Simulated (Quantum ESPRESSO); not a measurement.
# PtTe2: valence-band photoemission, part 8 of 16

Aim: the valence spectrum of PtTe2 from He I to hard X-rays, and which orbitals make each feature.

From the literature, measured:
- Band energy, type-II Dirac point, binding energy below Fermi level: 0.8 eV (ARPES (earlier work); rounded literature ARPES value quoted in the introduction). Quoted in “Topological Type-II Dirac Fermions Approaching the Fermi Level in a Transition Metal Dichalcogenide NiTe2”, 2018, arxiv:1808.07610.
- Band energy, type-II Dirac point, depth below the Fermi level: 0.8 eV (observed value quoted from earlier work; Rounded literature value quoted in passing; depth is relative to the Fermi level, so it depends on the doping of the cited sample.). Quoted in “Defect-induced helicity dependent terahertz emission in Dirac semimetal PtTe2 thin films”, 2024, pmc:10960839.
- Band energy, new 3D Dirac-like dispersion, seen near kz of D, relative to Fermi level: -1.4 eV (ARPES; flux-grown single crystal; Dirac-like feature marked by arrow in ARPES map; energy belongs to a kz near the bulk Dirac point D). “New three-dimensional dispersion in the type-II Dirac semimetals PtTe2 and PdTe2 revealed through Angle Resolved Photoemission Spectroscopy”, 2024, arxiv:2312.15371.

Quantum ESPRESSO 7.5; DFT, PBE, plane waves, ultrasoft GBRV pseudopotentials, scalar-relativistic (the session's first sound run).

So far. Step 5 (The base run: bands): Of the bands kept, 3 cross the Fermi level on this path. Step 6 (With spin–orbit coupling: self-consistent run): The run ends at a pressure of 9.37 GPa, with forces up to 1.1 eV/Å.

The database entry behind the starting cell differs from later determinations by our own check (about 0.4 % short, ideal inner coordinate), so it need not match the best structure at ambient conditions.

## 9. With spin–orbit coupling: bands

Level of this step: DFT, PBE, plane waves, norm-conserving PseudoDojo pseudopotentials, with spin-orbit coupling (Quantum ESPRESSO).

The bands are solved at chosen points on the fixed potential.

Contents of bands.in:

```
&control
  calculation = 'bands'
  prefix = 'pes'
  outdir = './tmp'
  pseudo_dir = './pp'
  verbosity = 'high'
/
&system
  ibrav = 0
  nat = 3
  ntyp = 2
  ecutwfc = 84.0
  ecutrho = 336.0
  occupations = 'smearing'
  nbnd = 70
  smearing = 'fd'
  degauss = 0.00147
  noncolin = .true.
  lspinorb = .true.
/
&electrons
  conv_thr = 1.8e-08
  mixing_beta = 0.5
  electron_maxstep = 120
  diago_full_acc = .true.
/
ATOMIC_SPECIES
Pt 195.0840 Pt.upf
Te 127.6000 Te.upf
CELL_PARAMETERS angstrom
 4.010000000 0.000000000 0.000000000
 -2.005000000 3.472761869 0.000000000
 0.000000000 0.000000000 5.201000000
ATOMIC_POSITIONS crystal
Pt 0.000000000 0.000000000 0.000000000
Te 0.666666667 0.333333333 0.750000000
Te 0.333333333 0.666666667 0.250000000
K_POINTS crystal
93
 0.00000000 0.00000000 0.00000000 1
 0.05000000 0.00000000 0.00000000 1
 0.10000000 0.00000000 0.00000000 1
 0.15000000 0.00000000 0.00000000 1
 0.20000000 0.00000000 0.00000000 1
 0.25000000 0.00000000 0.00000000 1
 ! [... 85 more points ...]
 0.33333300 0.33333300 0.05000000 1
 0.33333300 0.33333300 0.00000000 1
```

On the command line:

```console
> OMP_NUM_THREADS=1 mpirun -n 4 pw.x -nk 4 -in bands.in > bands.out
```

The program printed:

```text
[banner, memory and clock lines left out]
Program PWSCF v.7.5 starts

          URL

     Atomic positions and unit cell read from directory:
     ./tmp/pes.save/

     Message from routine setup:
     using ibrav=0 with symmetry is DISCOURAGED, use correct ibrav instead

     G-vector sticks info

     bravais-lattice index     =            0
     lattice parameter (alat)  =       7.5778  a.u.
     unit-cell volume          =     488.7681 (a.u.)^3
     number of atoms/cell      =            3
     number of atomic types    =            2
     number of electrons       =        50.00
     number of Kohn-Sham states=           70
     kinetic-energy cutoff     =      84.0000  Ry
     charge density cutoff     =     336.0000  Ry
     Exchange-correlation= PBE
                           (   1   4   3   4   0   0   0)
     Non magnetic calculation with spin-orbit

     celldm(1)=   7.577802  celldm(2)=   0.000000  celldm(3)=   0.000000
     celldm(4)=   0.000000  celldm(5)=   0.000000  celldm(6)=   0.000000

     crystal axes: (cart. coord. in units of alat)
               a(1) = (   1.000000   0.000000   0.000000 )
               a(2) = (  -0.500000   0.866025   0.000000 )
               a(3) = (   0.000000   0.000000   1.297007 )

     reciprocal axes: (cart. coord. in units 2 pi/alat)
               b(1) = (  1.000000  0.577350 -0.000000 )
               b(2) = (  0.000000  1.154701  0.000000 )
               b(3) = (  0.000000 -0.000000  0.771006 )

     PseudoPot. # 1 for Pt read from file:
     ./pp/Pt.upf
     Pseudo is Norm-conserving + core correction, Zval = 18.0
     Generated using ONCVPSP code by D. R. Hamann
     Using radial grid of 1374 points, 14 beta functions with:
                l(1) =   0
                l(2) =   0
                l(3) =   1
                l(4) =   1
                l(5) =   1
                l(6) =   1
                l(7) =   2
                l(8) =   2
                l(9) =   2
               l(10) =   2
               l(11) =   3
               l(12) =   3
               l(13) =   3
               l(14) =   3

     PseudoPot. # 2 for Te read from file:
     ./pp/Te.upf
     Pseudo is Norm-conserving + core correction, Zval = 16.0
     Generated using ONCVPSP code by D. R. Hamann
     Using radial grid of 1324 points, 10 beta functions with:
                l(1) =   0
                l(2) =   0
                l(3) =   1
                l(4) =   1
                l(5) =   1
                l(6) =   1
                l(7) =   2
                l(8) =   2
                l(9) =   2
               l(10) =   2

     atomic species   valence    mass     pseudopotential
     Pt               18.00   195.08400     Pt( 1.00)
     Te               16.00   127.60000     Te( 1.00)

     12 Sym. Ops., with inversion, found

                                    s                        frac. trans.

      isym =  1     identity

 cryst.   s( 1) = (     1          0          0      )
                  (     0          1          0      )
                  (     0          0          1      )

 cart.    s( 1) = (  1.0000000  0.0000000  0.0000000 )
                  (  0.0000000  1.0000000  0.0000000 )
                  (  0.0000000  0.0000000  1.0000000 )

      isym =  2     180 deg rotation - cart. axis [1,0,0]

 cryst.   s( 2) = (     1          0          0      )
                  (    -1         -1          0      )
                  (     0          0         -1      )

 cart.    s( 2) = (  1.0000000  0.0000000  0.0000000 )
                  (  0.0000000 -1.0000000  0.0000000 )
                  (  0.0000000  0.0000000 -1.0000000 )

      isym =  3     120 deg rotation - cryst. axis [0,0,1]

 cryst.   s( 3) = (     0          1          0      )
                  (    -1         -1          0      )
                  (     0          0          1      )

 cart.    s( 3) = ( -0.5000000 -0.8660254  0.0000000 )
                  (  0.8660254 -0.5000000  0.0000000 )
                  (  0.0000000  0.0000000  1.0000000 )

      isym =  4     120 deg rotation - cryst. axis [0,0,-1]

 cryst.   s( 4) = (    -1         -1          0      )
                  (     1          0          0      )
                  (     0          0          1      )

 cart.    s( 4) = ( -0.5000000  0.8660254  0.0000000 )
                  ( -0.8660254 -0.5000000  0.0000000 )
                  (  0.0000000  0.0000000  1.0000000 )

      isym =  5     180 deg rotation - cryst. axis [0,1,0]

 cryst.   s( 5) = (    -1         -1          0      )
[...]
cart.    s( 5) = ( -0.5000000 -0.8660254  0.0000000 )
[...]
isym =  6     180 deg rotation - cryst. axis [1,1,0]

 cryst.   s( 6) = (     0          1          0      )
[...]
cart.    s( 6) = ( -0.5000000  0.8660254  0.0000000 )
[...]
isym =  7     inversion

 cryst.   s( 7) = (    -1          0          0      )
[...]
cart.    s( 7) = ( -1.0000000  0.0000000  0.0000000 )
[...]
isym =  8     inv. 180 deg rotation - cart. axis [1,0,0]

 cryst.   s( 8) = (    -1          0          0      )
[...]
cart.    s( 8) = ( -1.0000000  0.0000000  0.0000000 )
[...]
isym =  9     inv. 120 deg rotation - cryst. axis [0,0,1]

 cryst.   s( 9) = (     0         -1          0      )
[...]
cart.    s( 9) = (  0.5000000  0.8660254  0.0000000 )
[...]
isym = 10     inv. 120 deg rotation - cryst. axis [0,0,-1]

 cryst.   s(10) = (     1          1          0      )
[...]
cart.    s(10) = (  0.5000000 -0.8660254  0.0000000 )
[...]
isym = 11     inv. 180 deg rotation - cryst. axis [0,1,0]

 cryst.   s(11) = (     1          1          0      )
                  (     0         -1          0      )
                  (     0          0          1      )

 cart.    s(11) = (  0.5000000  0.8660254  0.0000000 )
                  (  0.8660254 -0.5000000  0.0000000 )
                  (  0.0000000  0.0000000  1.0000000 )

      isym = 12     inv. 180 deg rotation - cryst. axis [1,1,0]

 cryst.   s(12) = (     0         -1          0      )
                  (    -1          0          0      )
                  (     0          0          1      )

 cart.    s(12) = (  0.5000000 -0.8660254  0.0000000 )
                  ( -0.8660254 -0.5000000  0.0000000 )
                  (  0.0000000  0.0000000  1.0000000 )

   Cartesian axes

     site n.     atom                  positions (alat units)
         1        Pt     tau(   1) = (   0.0000000   0.0000000   0.0000000  )
[...]
k(   88) = (   0.3333330   0.3333330   0.2500000), wk =   0.0107527
        k(   89) = (   0.3333330   0.3333330   0.2000000), wk =   0.0107527
        k(   90) = (   0.3333330   0.3333330   0.1500000), wk =   0.0107527
        k(   91) = (   0.3333330   0.3333330   0.1000000), wk =   0.0107527
        k(   92) = (   0.3333330   0.3333330   0.0500000), wk =   0.0107527
        k(   93) = (   0.3333330   0.3333330   0.0000000), wk =   0.0107527

     Dense  grid:    50805 G-vectors     FFT dimensions: (  45,  45,  60)

     Dynamical RAM for                 wfc:      13.57 MB

     Dynamical RAM for     wfc (w. buffer):      13.57 MB

     Dynamical RAM for           str. fact:       1.55 MB

     Dynamical RAM for           local pot:       0.00 MB

     Dynamical RAM for          nlocal pot:      12.60 MB

     Dynamical RAM for                qrad:      20.60 MB

     Dynamical RAM for          rho,v,vnew:      20.43 MB

     Dynamical RAM for           G-vectors:       3.29 MB

     Dynamical RAM for          h,s,v(r/c):       0.90 MB

     Dynamical RAM for          <psi|beta>:       0.28 MB

     Dynamical RAM for                 psi:      27.15 MB

     Dynamical RAM for                hpsi:      27.15 MB

     Dynamical RAM for      wfcinit/wfcrot:      20.47 MB

     The potential is recalculated from file :
     ./tmp/pes.save/charge-density

     Starting wfcs are   56 randomized atomic wfcs +   14 random wfcs

     Band Structure Calculation
     Davidson diagonalization with overlap

     Computing kpt #:     1  of    24 on this pool

     Computing kpt #:     2  of    24 on this pool

     Computing kpt #:     3  of    24 on this pool

     Computing kpt #:     4  of    24 on this pool

     Computing kpt #:     5  of    24 on this pool

     Computing kpt #:     6  of    24 on this pool

     Computing kpt #:     7  of    24 on this pool

     Computing kpt #:     8  of    24 on this pool

     Computing kpt #:     9  of    24 on this pool

     Computing kpt #:    10  of    24 on this pool

     Computing kpt #:    11  of    24 on this pool

     Computing kpt #:    12  of    24 on this pool

     Computing kpt #:    13  of    24 on this pool

     Computing kpt #:    14  of    24 on this pool

     Computing kpt #:    15  of    24 on this pool

     Computing kpt #:    16  of    24 on this pool

     Computing kpt #:    17  of    24 on this pool

     Computing kpt #:    18  of    24 on this pool

     Computing kpt #:    19  of    24 on this pool

     Computing kpt #:    20  of    24 on this pool

     Computing kpt #:    21  of    24 on this pool

     Computing kpt #:    22  of    24 on this pool

     Computing kpt #:    23  of    24 on this pool

     Computing kpt #:    24  of    24 on this pool

     ethr =  3.60E-11,  avg # of iterations = 36.2

     End of band structure calculation

          k = 0.0000 0.0000 0.0000 (  6353 PWs)   bands (ev):

   -84.7986 -84.7986 -50.0947 -50.0947 -35.2017 -35.2017 -35.1145 -35.1145
   -24.0448 -24.0448 -24.0448 -24.0448 -24.0366 -24.0366 -24.0321 -24.0321
   -22.5869 -22.5869 -22.5813 -22.5813 -22.5775 -22.5775 -22.5759 -22.5759
   -22.5697 -22.5697 -22.5641 -22.5641   0.1170   0.1170   3.6843   3.6843
     7.4671   7.4671   8.0707   8.0707   8.3179   8.3179  10.1827  10.1827
    10.5366  10.5366  11.8315  11.8315  13.2234  13.2234  14.2701  14.2701
    15.5566  15.5566  15.6696  15.6696  15.8565  15.8565  17.1523  17.1523
    18.8383  18.8383  19.9376  19.9376  20.5467  20.5467  23.8085  23.8085
    23.8934  23.8934  24.4022  24.4022  24.4832  24.4832

          k = 0.0500 0.0289 0.0000 (  6307 PWs)   bands (ev):

   -84.7986 -84.7986 -50.0947 -50.0947 -35.2018 -35.2018 -35.1145 -35.1145
   -24.0447 -24.0447 -24.0447 -24.0447 -24.0366 -24.0366 -24.0322 -24.0322
   -22.5868 -22.5868 -22.5812 -22.5812 -22.5777 -22.5777 -22.5757 -22.5757
   -22.5697 -22.5697 -22.5643 -22.5643   0.1456   0.1456   3.6656   3.6656
     7.4977   7.4977   8.0895   8.0895   8.3386   8.3386  10.1659  10.1659
    10.5170  10.5170  11.7937  11.7937  13.1213  13.1213  14.0929  14.0929
    15.3823  15.3823  15.6580  15.6580  15.9322  15.9322  17.4250  17.4250
    18.9858  18.9858  19.9309  19.9309  20.5394  20.5394  23.3806  23.3806
    23.8203  23.8203  24.1013  24.1013  24.2986  24.2986

          k = 0.1000 0.0577 0.0000 (  6319 PWs)   bands (ev):

[...]
23.2000  23.2000  23.5998  23.5998  24.6113  24.6113

          k = 0.1500 0.0866 0.0000 (  6335 PWs)   bands (ev):

[...]
22.7463  22.7463  22.9814  22.9814  25.0685  25.0685

          k = 0.2000 0.1155 0.0000 (  6341 PWs)   bands (ev):

[...]
22.6062  22.6062  22.6599  22.6599  25.3274  25.3274

          k = 0.2500 0.1443 0.0000 (  6355 PWs)   bands (ev):

[...]
22.8465  22.8465  23.3159  23.3159  25.6003  25.6003

          k = 0.3000 0.1732 0.0000 (  6357 PWs)   bands (ev):

[...]
23.3619  23.3619  24.3736  24.3736  25.9340  25.9340

          k = 0.3500 0.2021 0.0000 (  6363 PWs)   bands (ev):

[...]
24.0059  24.0059  25.3482  25.3482  26.3305  26.3305

          k = 0.4000 0.2309 0.0000 (  6369 PWs)   bands (ev):

[...]
24.6697  24.6697  25.8959  25.8959  26.7563  26.7563

          k = 0.4500 0.2598 0.0000 (  6374 PWs)   bands (ev):

[...]
25.2244  25.2244  25.7838  25.7838  27.1690  27.1690

          k = 0.5000 0.2887 0.0000 (  6368 PWs)   bands (ev):

[...]
25.3425  25.3425  25.5013  25.5013  27.3918  27.3918

          k = 0.4833 0.3175 0.0000 (  6368 PWs)   bands (ev):

[...]
24.9646  24.9646  25.9353  25.9353  27.3801  27.3801

          k = 0.4667 0.3464 0.0000 (  6377 PWs)   bands (ev):

[...]
24.7505  24.7505  26.4285  26.4285  27.3489  27.3489

          k = 0.4500 0.3753 0.0000 (  6375 PWs)   bands (ev):

[...]
24.5713  24.5713  26.8411  26.8411  27.3069  27.3069

          k = 0.4333 0.4041 0.0000 (  6365 PWs)   bands (ev):

[...]
24.3617  24.3617  27.0182  27.0182  27.2688  27.2688

          k = 0.4167 0.4330 0.0000 (  6357 PWs)   bands (ev):

[...]
24.1417  24.1417  26.9248  26.9248  27.1940  27.1940

[...]
22.7177  22.7177  22.7440  22.7440  22.9593  22.9593

          k = 0.0000 0.0000 0.2699 (  6328 PWs)   bands (ev):

[...]
22.4235  22.4235  22.5387  22.5387  22.5669  22.5669

          k = 0.0000 0.0000 0.3084 (  6328 PWs)   bands (ev):

[...]
22.0638  22.0638  22.3907  22.3907  22.4498  22.4498

          k = 0.0000 0.0000 0.3470 (  6304 PWs)   bands (ev):

[...]
21.8541  21.8541  22.3017  22.3017  22.3871  22.3871

          k = 0.0000 0.0000 0.3855 (  6292 PWs)   bands (ev):

[...]
21.7822  21.7822  22.2720  22.2720  22.3668  22.3668

          k = 0.0500 0.0289 0.3855 (  6324 PWs)   bands (ev):

[...]
21.8057  21.8057  22.3585  22.3585  22.8257  22.8257

          k = 0.1000 0.0577 0.3855 (  6350 PWs)   bands (ev):

[...]
22.4749  22.4749  22.6040  22.6040  23.6007  23.6007

          k = 0.1500 0.0866 0.3855 (  6374 PWs)   bands (ev):

[...]
14.2209  14.2209  15.2443  15.2443  15.8776  15.8776  18.1094  18.1094
    19.8058  19.8058  20.4594  20.4594  20.7119  20.7119  21.3535  21.3535
    22.6822  22.6822  23.5163  23.5163  24.4148  24.4148

          k = 0.2000 0.1155 0.3855 (  6356 PWs)   bands (ev):

   -84.7986 -84.7986 -50.0949 -50.0949 -35.2029 -35.2029 -35.1149 -35.1149
   -24.0426 -24.0426 -24.0417 -24.0417 -24.0368 -24.0368 -24.0365 -24.0365
   -22.5829 -22.5829 -22.5796 -22.5796 -22.5770 -22.5770 -22.5759 -22.5759
   -22.5703 -22.5703 -22.5676 -22.5676   1.2453   1.2453   2.1733   2.1733
     7.9015   7.9015   8.4573   8.4573   9.2828   9.2828   9.8151   9.8151
    10.3897  10.3897  11.2642  11.2642  12.8030  12.8030  13.3651  13.3651
[... further rows ...]
```

Run time: 5.1 min. Hardware: 4 MPI ranks of Arm Neoverse V1, shared host; 20 min of CPU time.

The electronic bands at the labelled points (eV, zero at the Fermi level; # counts the bands kept):

```tsv
point	#19	#20	#21	#22	#23	#24	#25	#26
Γ	-0.17	-0.17	1.11	1.11	1.23	1.23	1.41	1.41
halfway	-1.92	-1.92	-0.92	-0.92	1.33	1.33	2.05	2.05
M	-3.25	-3.25	-2.77	-2.77	0.27	0.27	2.59	2.59
halfway	-2.90	-2.90	-1.77	-1.77	0.04	0.04	1.14	1.14
K	-2.08	-2.08	-1.96	-1.96	-0.14	-0.14	-0.10	-0.10
halfway	-2.38	-2.38	-0.10	-0.10	0.69	0.69	1.61	1.61
Γ	-0.17	-0.17	1.11	1.11	1.23	1.23	1.41	1.41
halfway	-0.53	-0.53	0.17	0.17	1.61	1.61	1.81	1.81
A	-1.33	-1.33	-0.79	-0.79	2.18	2.18	2.39	2.39
halfway	-1.43	-1.43	-0.83	-0.83	0.74	0.74	0.91	0.91
L	-2.84	-2.84	-0.76	-0.76	0.63	0.63	1.42	1.42
halfway	-2.62	-2.62	-2.02	-2.02	1.63	1.63	2.23	2.23
H	-2.72	-2.72	-2.63	-2.63	2.29	2.29	2.55	2.55
halfway	-1.61	-1.61	-1.23	-1.23	0.35	0.35	1.62	1.62
A	-1.33	-1.33	-0.79	-0.79	2.18	2.18	2.39	2.39
jump to L	-2.84	-2.84	-0.76	-0.76	0.63	0.63	1.42	1.42
halfway	-3.09	-3.09	-1.75	-1.75	1.27	1.27	1.56	1.56
M	-3.25	-3.25	-2.77	-2.77	0.27	0.27	2.59	2.59
jump to H	-2.72	-2.72	-2.63	-2.63	2.29	2.29	2.55	2.55
halfway	-2.49	-2.49	-2.39	-2.39	1.04	1.04	1.13	1.13
K	-2.08	-2.08	-1.96	-1.96	-0.14	-0.14	-0.10	-0.10
```

Of the bands kept, 6 cross the Fermi level on this path (spinor bands, one electron each).

(Part 8 of 16 ends here.)

[Logs are printed without paths, hosts, clocks, repeated set-up lines and the standing remarks that a program may print on its own settings, such as how far it seeks lower states.]

[Hosts, paths, dates, database ids (printed as entryN), source tags and the programs' standing remarks are cut or masked in the printed files.]

[Maps of the electrostatic potential energy from the unnamed code leave out the sawtooth potential of an applied field or a dipole correction, so their vacuum need not be flat; work functions include it.]

[Peak lists hold at most the 14 tallest peaks of each spectrum; further lines can be left out.]
